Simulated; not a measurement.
# Sb2Se3 (Antimonselite): how G0W0 depends on its starting point, part 2 of 2

How much of the starting functional survives in the G0W0 gap of Sb2Se3 (Antimonselite)?

G0W0 on several functionals, plane waves, PAW. Known limits of the many-body steps: not at the basis limit; no spin-orbit coupling; coarse k mesh.

So far. Step 2 (G0W0 on PBEsol): The gap on the mesh goes from 0.98 eV to 1.30 eV, a correction of +0.33 eV, though a band edge has moved to another state.

In doubt: masses and optical values from hybrid runs of this build are listed as unsure (step 4), which bears on the screening that GW takes from such a start.

### 3. G0W0 on PBE

One-shot GW remembers its start. Another functional's orbitals and levels show by how much.

This step: G0W0 on PBE, plane waves, PAW.

Contents of input.yaml:

```yaml
crystal:
  lattice:
    - [11.77, 0.0, 0.0]
    - [0.0, 3.962, 0.0]
    - [0.0, 0.0, 11.62]
  atoms:
    - { symbol: Sb, position: [0.0305, 0.25, 0.328] }
    - { symbol: Sb, position: [0.9695, 0.75, 0.672] }
    - { symbol: Sb, position: [0.4695, 0.75, 0.828] }
    - { symbol: Sb, position: [0.5305, 0.25, 0.172] }
    - { symbol: Sb, position: [0.1478, 0.75, 0.0397] }
    - { symbol: Sb, position: [0.8522, 0.25, 0.9603] }
    - { symbol: Sb, position: [0.3522, 0.25, 0.5397] }
    - { symbol: Sb, position: [0.6478, 0.75, 0.4603] }
    - { symbol: Se, position: [0.0534, 0.25, 0.8732] }
    - { symbol: Se, position: [0.9466, 0.75, 0.1268] }
    - { symbol: Se, position: [0.4466, 0.75, 0.3732] }
    - { symbol: Se, position: [0.5534, 0.25, 0.6268] }
    - { symbol: Se, position: [0.1302, 0.75, 0.4434] }
    - { symbol: Se, position: [0.8698, 0.25, 0.5566] }
    - { symbol: Se, position: [0.3698, 0.25, 0.9434] }
    - { symbol: Se, position: [0.6302, 0.75, 0.0566] }
    - { symbol: Se, position: [0.2132, 0.25, 0.1935] }
    - { symbol: Se, position: [0.7868, 0.75, 0.8065] }
    - { symbol: Se, position: [0.2868, 0.75, 0.6935] }
    - { symbol: Se, position: [0.7132, 0.25, 0.3065] }
kpoints:
  mp_grid: { grid: [2, 4, 2] }
hamiltonian:
  xc: pbe
scf:
  occupations: { method: fixed }
gw:
  n_empty_bands: 659
  ecut_chi: 66
  qp_bands: [v2, c2]
  qp_kpoints: band_edges
  screening: { model: contour_deformation }
```

Started as:

```sh
> dft run input.yaml --threads 32 --pin off --max-ram 82944MiB --backend cuda --events-out ev --progress --plain --runs-dir out --devices 1 --max-vram 78GiB
```

Numbers of over 12 decimals in the logs are rounded to 6 here.

What it wrote:

```text
GPUs: using 1 of 1 available (devices: 1).
[...]
GPU FFT provider: cuFFT
GPU libraries: cuBLAS 13.8.1, cuFFT 12.4.0, cuSOLVER 12.3.2
[...]
Crystal: 20 atoms, lattice volume = 541.872 Å³
Basis set: ecut = 420 eV, 10641 PW (Γ)
Bands: 188, of which v1, the nominal top of the filled ones, is band 156 counted from 1 (155 counted from 0)
Symmetry: 8 space group operations
[...]
k-points: 12 of 16
[...]
GPU buffer pool allocated for 172800 grid points (all kernels)
[...]
SCF iter   1: F=—  HF=-117509.741574 eV  |F-HF|=—  |Δ(HF+E_count)|=         —  Δρ=1.47e-3  dr2=1.99e-2  ethr=1.77e-3  ⟨swp⟩=5.0  Hψ=6954  notcnv=0  defer=340
[...]
SCF iter   8: F=-117509.738122 eV  HF=-117509.738122 eV  |F-HF|=2.58e-8  |Δ(HF+E_count)|=   4.66e-7  Δρ=2.35e-6  dr2=7.01e-8  ethr=3.21e-11  ⟨swp⟩=11.6  Hψ=11409  notcnv=0
SCF 1 converged in 8 iterations: F = -117509.738122 eV  dr2 = 7.01e-8
[...]
NSCF: frozen V_eff on 12 k-points
[...]
WARN: eigensolver did not converge (k=6): 2 band(s) unlocked after 6 eigensolves, warm-restarted (20 sweeps on the last) at ethr=1.25e-11 eV (storage-precision floor; scheduled 1.00e-12 eV) (lowest unlocked band 818, counted from 0; max residual 4.47e-4 eV among the unlocked bands, 4.47e-4 eV over every band; other slots of this pass that fall short are told together in one closing line; warning suppressed until the next SCF loop or pass starts)
G₀W₀ screening: q 1/12
[... further progress lines ...]
SCF converged after 8 iterations
Free energy (F): -117509.738122 eV
[...]
conduction bottom: of the k-points left out ik 11 came nearest to being solved in a further pass, in band 157 (counted from 1, as in the quasiparticle table): it holds the edge there only if its correction is more favourable than any solved in that band by at least 0.674 eV; those differ by 0.099 eV
[...]
0   155      8.2755   -16.1483     1.1772   -14.9188  0.7467     8.2232     8.2233  root
     0   156      8.3431   -16.0236     0.8721   -15.1687  0.7506     8.3603     8.3603  root
     0   157      9.5311    -9.8169    -2.8639   -12.8790  0.7704     9.7298     9.7293  root
     0   158      9.6402   -10.1519    -3.2258   -13.7072  0.7667     9.9716     9.9697  root
     1   155      8.3211   -16.7214     1.4585   -15.2012  0.7435     8.2592     8.2593  root
     1   156      8.3211   -16.7214     1.4585   -15.2012  0.7435     8.2592     8.2593  root
     1   157      9.4348   -10.0071    -2.9644   -13.2115  0.7670     9.6758     9.6749  root
     1   158      9.4348   -10.0071    -2.9644   -13.2115  0.7670     9.6758     9.6749  root
[...]
6   155      8.4058   -16.2099     1.2482   -14.9043  0.7460     8.3482     8.3483  root *
     6   156      8.4058   -16.2099     1.2482   -14.9043  0.7460     8.3482     8.3483  root *
     6   157      9.5840   -10.2371    -3.0310   -13.5594  0.7666     9.8766     9.8753  root *
     6   158      9.5840   -10.2371    -3.0310   -13.5594  0.7666     9.8766     9.8753  root *
[...]
10   155      7.9497   -16.4844     1.6435   -14.7253  0.7393     7.8339     7.8342  root
    10   156      7.9497   -16.4844     1.6435   -14.7253  0.7393     7.8339     7.8342  root
    10   157     10.3136    -9.7693    -3.2661   -13.3144  0.7616    10.5942    10.5927  root
    10   158     10.3136    -9.7693    -3.2661   -13.3144  0.7616    10.5942    10.5927  root
[key lines of the parts left out:]
Fermi energy:    8.405771 eV
```

Wall time 49 s (1 × NVIDIA GB200 (shared by 2 runs) with 32 threads of Arm Neoverse V2, shared host); peak memory 4.5 GiB; 2.1 min of CPU time.

This step gave:

```yaml
bands_summed: 815
rpa_eps_infinity_on_this_mesh_eigenvalues: 11.74, 17.77, 18.51
plane_waves_in_the_screening_matrix: 665
q_points_in_the_mesh: 16
g0w0_gap_on_the_mesh: 1.315 eV
k_of_the_valence_top: 0, 0, 0
k_of_the_conduction_bottom: 0, 0, -0.5
starting_gap_on_the_mesh: 1.029 eV
z_at_the_valence_top: 0.7506
z_at_the_conduction_bottom: 0.7670
least_direct_g0w0_gap_on_the_computed_points: 1.369 eV
```

Against the run with 2×4×2 mesh, 659 empty bands, screening to 66 eV on PBEsol, the gap moves by +0.013 eV, while the start moved by +0.05 eV.

### 4. G0W0 on HSE06

This step: G0W0 on HSE06, plane waves, PAW.

input.yaml, as its differences from that of step 3:

```diff
@@ -29,3 +29,3 @@
 hamiltonian:
-  xc: pbe
+  xc: hse06
 scf:
```

What it wrote:

```text
GPUs: using 1 of 1 available (devices: 1).
[...]
davidson cushion auto → on  (no smearing: the cushion is to keep the highest requested band from converging to the state above it; pin scf.eigensolver.cushion to override)
[...]
Crystal: 20 atoms, lattice volume = 541.872 Å³
Basis set: ecut = 420 eV, 10641 PW (Γ)
Bands: 188, of which v1, the nominal top of the filled ones, is band 156 counted from 1 (155 counted from 0)
Symmetry: 8 space group operations
[...]
k-points: 12 of 16
[...]
1   156      7.9325   -16.5879     1.2670   -15.5317  0.7738     8.1427     8.1432  root
     1   157      9.5716    -9.5745    -3.0559   -12.8282  0.7921     9.7699     9.7694  root
     1   158      9.5716    -9.5745    -3.0559   -12.8282  0.7921     9.7699     9.7694  root
[...]
9   155      7.6578   -16.7229     1.4711   -15.4590  0.7709     7.8644     7.8650  root
     9   156      7.6578   -16.7229     1.4711   -15.4590  0.7709     7.8644     7.8650  root
     9   157     10.3418    -9.5192    -3.2267   -12.9554  0.7879    10.5518    10.5513  root
     9   158     10.3418    -9.5192    -3.2267   -12.9554  0.7879    10.5518    10.5513  root
```

Wall time 2.5 min (1 × NVIDIA GB200 (shared by 2 runs) with 32 threads); peak memory 6.9 GiB; 10 min of CPU time.

This step gave:

* bands summed: 815
* RPA ε∞ on this mesh (eigenvalues): 8.661, 12.88, 13.25
* plane waves in the screening matrix: 665
* G0W0 gap on the mesh: 1.489 eV
* k of the valence top: 0, 0, 0
* k of the conduction bottom: 0, 0, -0.5
* starting gap on the mesh: 1.506 eV
* least direct G0W0 gap on the computed points: 1.533 eV

Against the run with 2×4×2 mesh, 659 empty bands, screening to 66 eV on PBE, the gap moves by +0.17 eV, while the start moved by +0.48 eV.

### 5. The starts together

All on the 2×4×2 mesh with 659 empty bands and screening to 66 eV. Times are wall times on 1 × NVIDIA GB200 (shared by 2 runs) with 32 threads of Arm Neoverse V2, shared host, good to a factor of about two.

| start | starting gap (eV) | shift (eV) | G0W0 gap (eV) | RPA ε∞ (harmonic mean) | Z (valence, conduction) | time |
| --- | --- | --- | --- | --- | --- | --- |
| PBEsol | 0.98 | +0.33 | 1.30 | 16.12 | 0.75, 0.77 | 46 s |
| PBE | 1.03 | +0.29 | 1.31 | 15.35 | 0.75, 0.77 | 49 s |
| HSE06 | 1.51 | −0.02 | 1.49 | 11.17 | 0.78, 0.79 | 2.5 min |

How the two edges are built up, in eV (the quasiparticle level is the starting level plus Σx plus Σc less Vxc):

| run | edge | start | Σx | Σc | Vxc | Z | QP |
| --- | --- | --- | --- | --- | --- | --- | --- |
| PBEsol | valence top | 8.19 | -15.96 | 0.82 | -15.24 | 0.75 | 8.30 |
| PBEsol | conduction bottom | 9.24 | -10.04 | -2.97 | -13.37 | 0.77 | 9.60 |
| PBE | valence top | 8.34 | -16.02 | 0.87 | -15.17 | 0.75 | 8.36 |
| PBE | conduction bottom | 9.43 | -10.01 | -2.96 | -13.21 | 0.77 | 9.67 |
| HSE06 | valence top | 8.07 | -16.16 | 0.85 | -15.52 | 0.78 | 8.28 |
| HSE06 | conduction bottom | 9.57 | -9.57 | -3.06 | -12.83 | 0.79 | 9.77 |

For a hybrid start, Vxc holds its share of exact exchange. Where G0W0 reorders the edges (PBEsol and PBE), the two states listed lie further apart at the start than the starting gap.

### 6. What came out

```yaml
g0w0_pbesol: 1.30 eV (start 0.98 eV)
g0w0_pbe: 1.31 eV (start 1.03 eV)
g0w0_hse06: 1.49 eV (start 1.51 eV)
known_limits: not at the basis limit; no spin-orbit coupling; coarse k mesh
```

**Reading.** The starting gaps span 0.53 eV and the G0W0 gaps 0.19 eV. Between PBEsol and HSE06, 0.19 eV of the 0.53 eV survives, 35 %. HSE06 screens less than PBEsol (ε∞ 11.17 against 16.12). Of the 0.19 eV by which its G0W0 gap is higher, the correlation part gives −0.12 eV, and exchange with the one-particle terms, which follow the orbitals, +0.31 eV. The smallest correction, −0.02 eV, is on HSE06, the start nearest to reproducing itself. Bands and cutoff are finite, so the gap is not at the basis limit. The miss can reach some tenths of an eV and take either sign; the mesh is an error of its own. The 2×4×2 mesh is coarse for this cell (its supercell is 16 Å along the shortest edge). The RPA ε∞ on it, from the PBEsol start, is 12.38, 18.61 and 19.39; such meshes misread the long-range screening, most where the gap is narrow. The many-body steps are scalar-relativistic: spin-orbit coupling is not in them.

[Paths, hosts, dates, memory and timing lines, banners, echoed tables and standing remarks are left out of the program output.]

[Logs are printed without paths, hosts, clocks, repeated set-up lines and the standing remarks that a program may print on its own settings, such as how far it seeks lower states.]

[Runs of the session that timed out or met a known fault of the program may be left out.]

[Cells called generated may have been cut or substituted from an entry of the Crystallography Open Database or the Materials Project.]

[Hosts, paths, dates, database ids (printed as entryN), source tags and the programs' standing remarks are cut or masked in the printed files.]
